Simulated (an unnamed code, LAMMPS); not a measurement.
## Ionic liquid triethylsulfonium BF4- with Li salt at 350 K (168 atoms): cheaper and dearer calculations compared

One fixed geometry of ionic liquid triethylsulfonium BF4- with Li salt at 350 K (168 atoms) is solved on a ladder of settings. A setting counts as converged where the r.m.s. difference of forces stays under 1 % of the r.m.s. force.

Main program and level: unnamed code; Kohn-Sham DFT, PBE+D4, PAW (set soft_2), plane waves.

### Step 1. Starting point

The cell holds 168 atoms: 36 C, 6 S, 90 H, 7 B, 28 F and 1 Li. Its edges and angles: a = 12.118 Å, b = 12.118 Å, c = 12.118 Å, α = 90.0°, β = 90.0°, γ = 90.0°. 6 triethylsulfonium, 7 BF4-, 1 Li+ placed at random, at 1.24 g/cm³; overlaps pushed apart, then 10 ps at 700 K with stiff harmonic cages for PF6 and BF4 with UFF radii; Joung-Cheatham ions (J. Phys. Chem. B 112, 9020 (2008)); MMFF94 bonds, angles, torsions, charges and radii (Halgren, J. Comput. Chem. 17, 490 (1996)) in harmonic and 12-6 forms; charges of ions scaled by 0.8. Snapshot after 30 ps at 350 K and fixed volume.

What the set-up can't give: The network of contacts between molecules at the start is that of the classical potential that made the cell, and needn't be the one that DFT or experiment would give. The density was typed from a rule of thumb and may lie off the real one at this temperature. The Brillouin zone is sampled at Γ only, in a cell whose shortest periodic width is 12 Å.

### Step 2. Making the structure

A classical potential makes the cell.

This step: classical MD, stiff harmonic cages for PF6 and BF4 with UFF radii; Joung-Cheatham ions (J. Phys. Chem. B 112, 9020 (2008)); MMFF94 bonds, angles, torsions, charges and radii (Halgren, J. Comput. Chem. 17, 490 (1996)) in harmonic and 12-6 forms; charges of ions scaled by 0.8 (LAMMPS 22 Jul 2025 - Update 4).

File in.lmp:

```
# ionic liquid triethylsulfonium BF4- with Li salt
units real
atom_style full
boundary p p p
bond_style harmonic
angle_style harmonic
dihedral_style opls
improper_style harmonic
special_bonds lj 0 0 0.5 coul 0 0 0.75
read_data data.lmp
neigh_modify delay 0 every 1 check yes one 4000
comm_modify cutoff 12.0
timestep 0.5
thermo_style custom step time temp pe press density
thermo_modify norm yes
# push overlapping molecules apart
pair_style soft 2.6
pair_coeff * * 0.0
variable a equal ramp(1,60)
fix ad all adapt 1 pair soft a * * v_a
velocity all create 700 113532 mom yes dist gaussian
fix lim all nve/limit 0.03
fix lan all langevin 700 700 50 113533 zero yes
thermo 1000
run 3000 post no
unfix ad
pair_style lj/cut/coul/long 9.0
pair_modify mix arithmetic tail yes
pair_coeff 1 1 0.0678 3.3680   # C
pair_coeff 2 2 0.2681 3.6400   # S
pair_coeff 3 3 0.0216 2.5400   # H
pair_coeff 4 4 0.1800 3.6375   # B
pair_coeff 5 5 0.0500 2.9970   # F
pair_coeff 6 6 0.3367 1.4094   # Li
# [... 18 lines left out ...]
compute msd all msd com yes
thermo 7500
fix md all nvt temp 350 350 100
run 30000 post no
print "== T350: mean square displacement over the hold $(c_msd[4]:%.2f) A^2"
unfix md
uncompute msd
write_dump all custom T350.dump id type xs ys zs modify sort id
```

Started as:

```sh
> lmp -in in.lmp -log none -nocite
```

Numbers of over 12 decimals in the logs are rounded to 6 here.

The log of the run:

```text
LAMMPS (22 Jul 2025 - Update 4)
Reading data file ...
  orthogonal box = (0 0 0) to (12.11846 12.11846 12.11846)
  168 atoms
  orthogonal box = (0 0 0) to (12.11846 12.11846 12.11846)
  196 bonds
  234 angles
  270 dihedrals
WARNING: Bond/angle/dihedral extent > half of periodic box length
   Step          Time           Temp          PotEng         Press         Density
         0   0              700            0.36407324     9827.9269      1.2410002
      1000   500            603.30296      2.0086751      16139.475      1.2410002
      2000   1000           600.22284      2.2834736      36903.412      1.2410002
      3000   1500           610.57731      2.247941       41942.846      1.2410002
WARNING: Bond/angle/dihedral extent > half of periodic box length
PPPM initialization ...
WARNING: System is not charge neutral, net charge = -0.00024
  G vector (1/distance) = 0.27878481
  grid = 6 6 6
  estimated relative force accuracy = 3.697654e-05
WARNING: Bond/angle/dihedral extent > half of periodic box length
   Step          Time           Temp          PotEng         Press         Density
      3000   1500           610.57731      0.25552105     13331.762      1.2410002
[... 17 lines left out ...]
WARNING: Bond/angle/dihedral extent > half of periodic box length
   Step          Time           Temp          PotEng         Press         Density
      2000   1000           573.03584     -0.2546757      4571.1669      1.2410002
[... 5 lines left out ...]
WARNING: Bond/angle/dihedral extent > half of periodic box length
WARNING: Bond/angle/dihedral extent > half of periodic box length
   Step          Time           Temp          PotEng         Press         Density
[... 4 lines left out ...]
WARNING: Bond/angle/dihedral extent > half of periodic box length
WARNING: Bond/angle/dihedral extent > half of periodic box length
   Step          Time           Temp          PotEng         Press         Density
[... 2 lines left out ...]
     30000   29000          365.68255     -1.4587459     -4039.16        1.2410002
     37500   36500          350.30972     -1.4727359      5848.812       1.2410002
     45000   44000          342.20619     -1.4488723     -1321.8756      1.2410002
     47000   46000          355.90903     -1.4333894      4146.858       1.2410002
WARNING: Bond/angle/dihedral extent > half of periodic box length
== T350: mean square displacement over the hold 6.74 A^2
```

The input also reads data.lmp (atoms, bonds and types; not printed here).

### Step 3. Plane-wave single point

The first run fixes the reference, at a cutoff of 420 eV.

File input.yaml:

```yaml
crystal:
  lattice:
    - [12.11846, 0.0, 0.0]
    - [0.0, 12.11846, 0.0]
    - [0.0, 0.0, 12.11846]
  atoms:
    - { symbol: C, position: [0.66418, 0.5982, 0.64163] }
    - { symbol: C, position: [0.57647, 0.68451, 0.62173] }
    - { symbol: S, position: [0.43805, 0.61765, 0.61264] }
    - { symbol: C, position: [0.35485, 0.74569, 0.60422] }
    - { symbol: C, position: [0.34177, 0.80045, 0.7171] }
    - { symbol: C, position: [0.44784, 0.60414, 0.46903] }
    - { symbol: C, position: [0.34559, 0.54787, 0.42135] }
    - { symbol: H, position: [0.74401, 0.63489, 0.63066] }
    - { symbol: H, position: [0.64441, 0.53712, 0.57424] }
    - { symbol: H, position: [0.65859, 0.56813, 0.72882] }
    - { symbol: H, position: [0.59203, 0.74688, 0.55428] }
    - { symbol: H, position: [0.57801, 0.72567, 0.70049] }
    - { symbol: H, position: [0.2797, 0.7065, 0.57113] }
    - { symbol: H, position: [0.38201, 0.80424, 0.54157] }
    - { symbol: H, position: [0.28052, 0.86927, 0.70442] }
    - { symbol: H, position: [0.41773, 0.83436, 0.74664] }
    - { symbol: H, position: [0.31106, 0.74641, 0.78336] }
    - { symbol: H, position: [0.45021, 0.69142, 0.43888] }
    - { symbol: H, position: [0.51928, 0.55765, 0.44233] }
    - { symbol: H, position: [0.27183, 0.58336, 0.45268] }
    - { symbol: H, position: [0.34657, 0.54611, 0.33527] }
    - { symbol: H, position: [0.35034, 0.46418, 0.46049] }
    - { symbol: C, position: [0.95594, 0.96949, 0.6746] }
    - { symbol: C, position: [0.05365, 0.96006, 0.74074] }
    - { symbol: S, position: [0.03339, 0.0024, 0.87784] }
    - { symbol: C, position: [0.07607, 0.1451, 0.8683] }
    - { symbol: C, position: [0.09216, 0.20007, 0.97739] }
    - { symbol: C, position: [0.16086, 0.94299, 0.93453] }
    - { symbol: C, position: [0.15105, 0.92842, 0.05309] }
    - { symbol: H, position: [0.96397, 0.91639, 0.59633] }
    - { symbol: H, position: [0.87595, 0.94572, 0.70475] }
    - { symbol: H, position: [0.95672, 0.05646, 0.63997] }
    [... 130 atom lines left out ...]
    - { symbol: B, position: [0.02578, 0.61056, 0.61914] }
    - { symbol: F, position: [0.93248, 0.54831, 0.64644] }
    - { symbol: F, position: [0.05487, 0.67766, 0.7037] }
    - { symbol: F, position: [0.99418, 0.68324, 0.5337] }
    - { symbol: F, position: [0.1239, 0.55051, 0.59663] }
    - { symbol: Li, position: [0.42931, 0.07362, 0.4208] }
kpoints:
  mp_grid: { grid: [1, 1, 1] }
hamiltonian:
  xc: pbe
  dispersion: d4
scf:
  occupations: { method: fermi_dirac, width: 0.05 }
output:
  forces: true
  stress: true
  populations: true
  dos:
    method: { smearing: { sigma: 0.1 } }
    de: 0.1
    projected: { site_lists: { B: [B], C: [C], F: [F], H: [H], Li: [Li] } }
  eigenvalues: true
  write_density: true
  write_potential: true
  volumetric_format: npy
  elf: true
```

Started as:

```sh
> dft run input.yaml --threads 8 --pin off --max-ram 15872MiB --backend cpu --events-out ev --progress --plain --runs-dir out
```

The log of the run:

```text
Engine: dft, x86_64-unknown-linux-gnu
Pseudopotentials: kind: paw
Pseudopotential: C, paw, valence charge 4, recommended cutoff 420 eV (normal), C.paw
Pseudopotential: S, paw, valence charge 6, recommended cutoff 420 eV (normal), S.paw
Pseudopotential: H, paw, valence charge 1, recommended cutoff 420 eV (normal), H.paw
Pseudopotential: B, paw, valence charge 3, recommended cutoff 420 eV (normal), B.paw
Pseudopotential: F, paw, valence charge 7, recommended cutoff 420 eV (normal), F.paw
Pseudopotential: Li, paw, valence charge 3, recommended cutoff 420 eV (normal), Li.paw
Functional definition: PBE
  parameter kappa = 0.804
  parameter beta = 0.066725
  exchange = pbe_x(kappa = kappa, mu = beta*pi^2/3)
  correlation = pbe_c(beta = beta)
Crystal: 168 atoms, lattice volume = 1779.682 Å³
Basis set: ecut = 420 eV, 34889 PW (Γ), exchange–correlation on 180×180×180 points (8 copies of the dense FFT grid, shifted against one another)
Bands: 413, of which v1, the nominal top of the filled ones, is band 245 counted from 1 (244 counted from 0)
Symmetry: 1 space group operations
Space group: P1 (ITA 1), of the structure as read, at distance tolerance 1.2e-4 Å
k-points: 1
Non-local potential: C, projectors of the file, l = 0: 2, l = 1: 2, l = 2: 1
Non-local potential: S, projectors of the file, l = 0: 2, l = 1: 2, l = 2: 2
Non-local potential: H, projectors of the file, l = 0: 2, l = 1: 1
Non-local potential: B, projectors of the file, l = 0: 2, l = 1: 2, l = 2: 1
Non-local potential: F, projectors of the file, l = 0: 2, l = 1: 2, l = 2: 1
Non-local potential: Li, projectors of the file, l = 0: 3, l = 1: 2, l = 2: 1
PAW form: soft (Blöchl's): semilocal exchange-correlation on the pseudo side does not see the compensation charge
PAW one-centre angular grid: C, 110 points (default); XC on 64 Gauss nodes
PAW one-centre angular grid: S, 110 points (default); XC on 64 Gauss nodes
PAW one-centre angular grid: H, 110 points (default); XC on 64 Gauss nodes
PAW one-centre angular grid: B, 110 points (default); XC on 64 Gauss nodes
PAW one-centre angular grid: F, 110 points (default); XC on 64 Gauss nodes
PAW one-centre angular grid: Li, 110 points (default); XC on 64 Gauss nodes
Initial density: superposition of atomic densities (neutral atoms: chi_scale 0, normalization atom), corrected by the library's trained network
Initial wavefunctions: pseudopotential atomic-orbital guess
Functional: x = pbe(κ = 0.804, μ = 0.219515), c = pbe(β = 0.066725)
SCF iter   1: F=—  HF=-39853.291920 eV  |F-HF|=—  |Δ(HF+E_count)|=         —  Δρ=4.79e-3  dr2=1.16e0  ethr=1.77e-3  ⟨swp⟩=5.0  Hψ=1738  notcnv=0  defer=127
preconditioner: auto → Resta (q_TF=auto, 2.201 Å⁻¹)  ε∞=2.4  [insulator: Δε(μ)=4.211 eV  Ē_g=15.885 eV  σ=0.050 eV  W_gap=1.00  n_scr=340 (ndim 8)  ℏωp=19.1 eV  f_vac=0.238  D(μ)=0.00/eV (n_scr^D=0)  ε∞_Penn≈2.4]
SCF iter   2: F=—  HF=-39852.950927 eV  |F-HF|=—  |Δ(HF+E_count)|=   3.41e-1  Δρ=2.40e-3  dr2=2.20e-1  ethr=2.36e-4  ⟨swp⟩=2.0  Hψ=482  notcnv=0  defer=161
SCF iter   3: F=—  HF=-39852.888901 eV  |F-HF|=—  |Δ(HF+E_count)|=   6.20e-2  Δρ=9.35e-4  dr2=2.79e-2  ethr=4.48e-5  ⟨swp⟩=3.0  Hψ=416  notcnv=0  defer=161
SCF iter   4: F=—  HF=-39852.882986 eV  |F-HF|=—  |Δ(HF+E_count)|=   5.91e-3  Δρ=5.62e-4  dr2=5.01e-3  ethr=5.69e-6  ⟨swp⟩=2.0  Hψ=473  notcnv=0  defer=161
SCF iter   5: F=—  HF=-39852.882112 eV  |F-HF|=—  |Δ(HF+E_count)|=   8.74e-4  Δρ=2.15e-4  dr2=7.41e-4  ethr=1.02e-6  ⟨swp⟩=2.0  Hψ=701  notcnv=0  defer=162
SCF iter   6: F=—  HF=-39852.882037 eV  |F-HF|=—  |Δ(HF+E_count)|=   7.56e-5  Δρ=6.67e-5  dr2=7.86e-5  ethr=1.51e-7  ⟨swp⟩=2.0  Hψ=490  notcnv=0  defer=162
SCF iter   7: F=—  HF=-39852.884890 eV  |F-HF|=—  |Δ(HF+E_count)|=   2.85e-3  Δρ=2.37e-5  dr2=9.53e-6  ethr=1.60e-8  ⟨swp⟩=2.0  Hψ=490  notcnv=0  defer=162
SCF iter   8: F=—  HF=-39852.884892 eV  |F-HF|=—  |Δ(HF+E_count)|=   2.03e-6  Δρ=8.51e-6  dr2=1.06e-6  ethr=1.95e-9  ⟨swp⟩=2.0  Hψ=489  notcnv=0  defer=162
SCF iter   9: F=—  HF=-39852.884892 eV  |F-HF|=—  |Δ(HF+E_count)|=   1.10e-7  Δρ=3.54e-6  dr2=1.59e-7  ethr=2.17e-10  ⟨swp⟩=2.0  Hψ=493  notcnv=0  defer=162
SCF iter  10: F=-39852.884892 eV  HF=-39852.884892 eV  |F-HF|=5.67e-9  |Δ(HF+E_count)|=   1.71e-8  Δρ=9.07e-7  dr2=1.46e-8  ethr=2.04e-11  ⟨swp⟩=21.0  Hψ=3996  notcnv=0
SCF 1 converged in 10 iterations: F = -39852.884892 eV  dr2 = 1.46e-8
  greatest PAW one-centre occupation: 1.000 electrons in one spin orbital (limit 2), on the Li atom at site 167 (counted from 0), in its partial waves of l = 0
WARN: The input density's exchange-correlation potential varies sharply where the density is thin. Do not read a vacuum level from v_tot or v_xc, or from such a field of the output density. On a cell that repeats whose density bears no net charge and no dipole along the vacuum's axis use v_es (v_loc + v_h of the components); [...]
SCF converged after 10 iterations
Free energy (F): -39852.884892 eV
Harris-Foulkes:  -39852.884892 eV  (|F-HF|=5.67e-9)
Internal energy: -39852.884892 eV  (E = F + TS)
E sigma→0 (E₀):  -39852.884892 eV
Fermi energy:    0.629788 eV
--- Per-component energies (eV) ---
  E_band       = -4039.029909
  E_kinetic    = 11355.058082
  E_local      = -40979.139961  (includes V_loc(G=0)·N_el)
  E_nonlocal   = 3404.889520
  E_hartree    = 15635.927730
  E_xc         = -5597.118542
  E_vxc        = -6859.640304  (∫ρ·V_xc dr)
  E_paw        = -13425.191826  (= ΣΔE_a)
  E_vpaw       = -2231.985209  (= ΣTr[D̂ρ^β])
  E_aug_tail   = -0.065277  (compensation charges beyond the density's cutoff)
  E_ewald      = -10239.327101
  E_disp       = -7.917517  (pairwise vdW)
  E_smearing   = -0.000000  (= −TS)
  E_closure    = 0.000000  (closes the sum)
  Σ components = -39852.884892   (vs F -39852.884892, Δ=0.00e0)
--- Forces (eV/Å), atoms counted from 1 ---
  atom   1  C     -1.28027294    -0.92449932    -1.04479429
  atom   2  C      0.18950264     0.48575773     1.12488591
  atom   3  S      1.46360043     2.31777749    -0.05871688
  atom   4  C     -0.97173264    -0.74653092     1.09691508
  atom   5  C     -1.47386846     0.02930522    -0.48132607
  atom   6  C     -1.22387764     0.74355126    -2.37781221
  atom   7  C      1.01818790    -1.43840847     2.86790480
  atom   8  H      0.81380493     0.06125689    -0.23712283
  atom   9  H      1.08631206    -0.23149206     1.06111000
  atom  10  H     -0.00699881    -0.29253138    -0.99629218
  atom  11  H     -0.49284422    -0.84026056     0.49015107
  atom  12  H     -0.64736080     1.09414558     0.39901109
  atom  13  H     -0.34658317     0.44318550     0.39633048
  atom  14  H      0.70339317    -0.15215474    -0.18292659
[...]
atom 167  F     -0.55346304    -0.65744783    -0.85343643
  atom 168  Li     0.07902161     0.19149175    -0.42030659
  max |Σ_I F_I| component: 3.60e-5 eV/Å
--- Stress (GPa, compression-positive) ---
        1.099466       0.164207      -0.532104
        0.164209       0.961870       0.000598
       -0.532105       0.000600       3.526893
  P = ⅓ Tr σ = 1.8627 GPa (18.627 kbar)
--- Band table (eV) ---
  k-point 0: bands = ["-43.4246", "-24.4152", "-24.3938", "-24.2422", [... 397 levels ...], "11.3811", "11.4182", "11.4316", "11.5063", "11.5614", "11.5819", "11.6311", "11.6759", "11.7329", "11.7549", "11.7950", "11.8165"]
--- Löwdin populations: 168 sites ---
  site symbol       q [e]
     0      C      4.4346
     1      C      4.3317
     2      S      5.2154
[...]
167     Li      2.1857
  spilling = 0.011269 (of n_electrons = 490.000000)
```

Wall time 22 s (8 threads of Intel Xeon Platinum 8259CL at 2.50GHz (Skylake/Cascade Lake), shared host); peak memory 2.6 GiB.

The column dr2 measures how far the density is from self-consistency, as an energy; F and HF (Harris–Foulkes) agree once it is small.

The program notes that the exchange-correlation potential is rough where the density is thin.

Read from the output:

- free energy: -39852.8849 eV
- free energy per atom: -237.2196 eV/atom
- SCF cycles: 10
- pressure: 1.863 GPa
- r.m.s. force component: 1 eV/Å
- longest force: 4.663 eV/Å
- Fermi energy: 0.6298 eV
- gap (highest filled to lowest empty level): 3.598 eV
- spilling of the projection: 0.01127

The r.m.s. force component of 1.0 eV/Å and the pressure of 1.9 GPa set the scale for the differences below.

### Step 4. Functional LDA (no dispersion)

LDA has no gradient correction and tends to overbind. Besides, the dispersion term is dropped.

This step: Kohn-Sham DFT, LDA, PAW (set soft_2), plane waves (unnamed code).

input.yaml: that of step 3 with these lines changed.

```diff
@@ -10,4 +10,3 @@
 hamiltonian:
-  xc: pbe
-  dispersion: d4
+  xc: lda
 scf:
@@ -23,5 +22 @@
   eigenvalues: true
-  write_density: true
-  write_potential: true
-  volumetric_format: npy
-  elf: true
```

The log of the run:

```text
[...]
Crystal: 168 atoms, lattice volume = 1779.682 Å³
Basis set: ecut = 420 eV, 34889 PW (Γ)
Bands: 413, of which v1, the nominal top of the filled ones, is band 245 counted from 1 (244 counted from 0)
Symmetry: 1 space group operations
[...]
k-points: 1
[...]
SCF iter   1: F=—  HF=-38879.213599 eV  |F-HF|=—  |Δ(HF+E_count)|=         —  Δρ=1.12e-2  dr2=2.09e0  ethr=1.77e-3  ⟨swp⟩=5.0  Hψ=1686  notcnv=0  defer=127
[...]
SCF iter   9: F=—  HF=-38878.491560 eV  |F-HF|=—  |Δ(HF+E_count)|=   4.69e-7  Δρ=4.47e-6  dr2=2.81e-7  ethr=3.76e-10  ⟨swp⟩=2.0  Hψ=494  notcnv=0  defer=161
SCF iter  10: F=-38878.491560 eV  HF=-38878.491560 eV  |F-HF|=1.71e-8  |Δ(HF+E_count)|=   6.50e-8  Δρ=1.39e-6  dr2=3.25e-8  ethr=2.04e-11  ⟨swp⟩=17.0  Hψ=3072  notcnv=0
SCF 1 converged in 10 iterations: F = -38878.491560 eV  dr2 = 3.25e-8
[...]
SCF converged after 10 iterations
Free energy (F): -38878.491560 eV
[...]
Internal energy: -38878.491560 eV  (E = F + TS)
E sigma→0 (E₀):  -38878.491560 eV
Fermi energy:    0.301593 eV
[...]
Σ components = -38878.491560   (vs F -38878.491560, Δ=0.00e0)
--- Forces (eV/Å), atoms counted from 1 ---
  atom   1  C     -1.71068433    -0.59361963    -1.06849491
  atom   2  C      0.09055508    -0.14795941     1.04639058
  atom   3  S      1.53402165     2.63501689    -0.41626390
  atom   4  C     -0.67200410    -0.91600869     1.65346668
[...]
atom 168  Li     0.18858556     0.17935931    -0.44360203
  max |Σ_I F_I| component: 2.52e-4 eV/Å
--- Stress (GPa, compression-positive) ---
       -0.972565       0.442961      -0.546086
        0.442961      -1.040948      -0.012845
       -0.546086      -0.012845       1.490664
  P = ⅓ Tr σ = -0.1743 GPa (-1.743 kbar)
--- Band table (eV) ---
[...]
--- Löwdin populations: 168 sites ---
  site symbol       q [e]
     0      C      4.4701
     1      C      4.3522
     2      S      5.2141
[...]
167     Li      2.1962
  spilling = 0.010382 (of n_electrons = 490.000000)
```

Run time: 14 s. Hardware: 8 threads; peak memory 2.4 GiB.

Keys that differ from the reference: hamiltonian.dispersion removed and hamiltonian.xc = "lda".

Forces differ from the reference by 253 meV/Å r.m.s., 25 % of their size; the pressure by -2.0 GPa and the gap by +0.066 eV.

[end of part 1 of 3]

[Logs are printed without paths, hosts, clocks, repeated set-up lines and the standing remarks that a program may print on its own settings, such as how far it seeks lower states.]

[Hosts, paths, dates, database ids (printed as entryN), source tags and the programs' standing remarks are cut or masked in the printed files.]

[The MMFF94 radii named for the starting cell were scaled by 0.96; in molecules described by MMFF94, hydrogen bound to N, O or S took a small fixed 12-6 site in their place.]
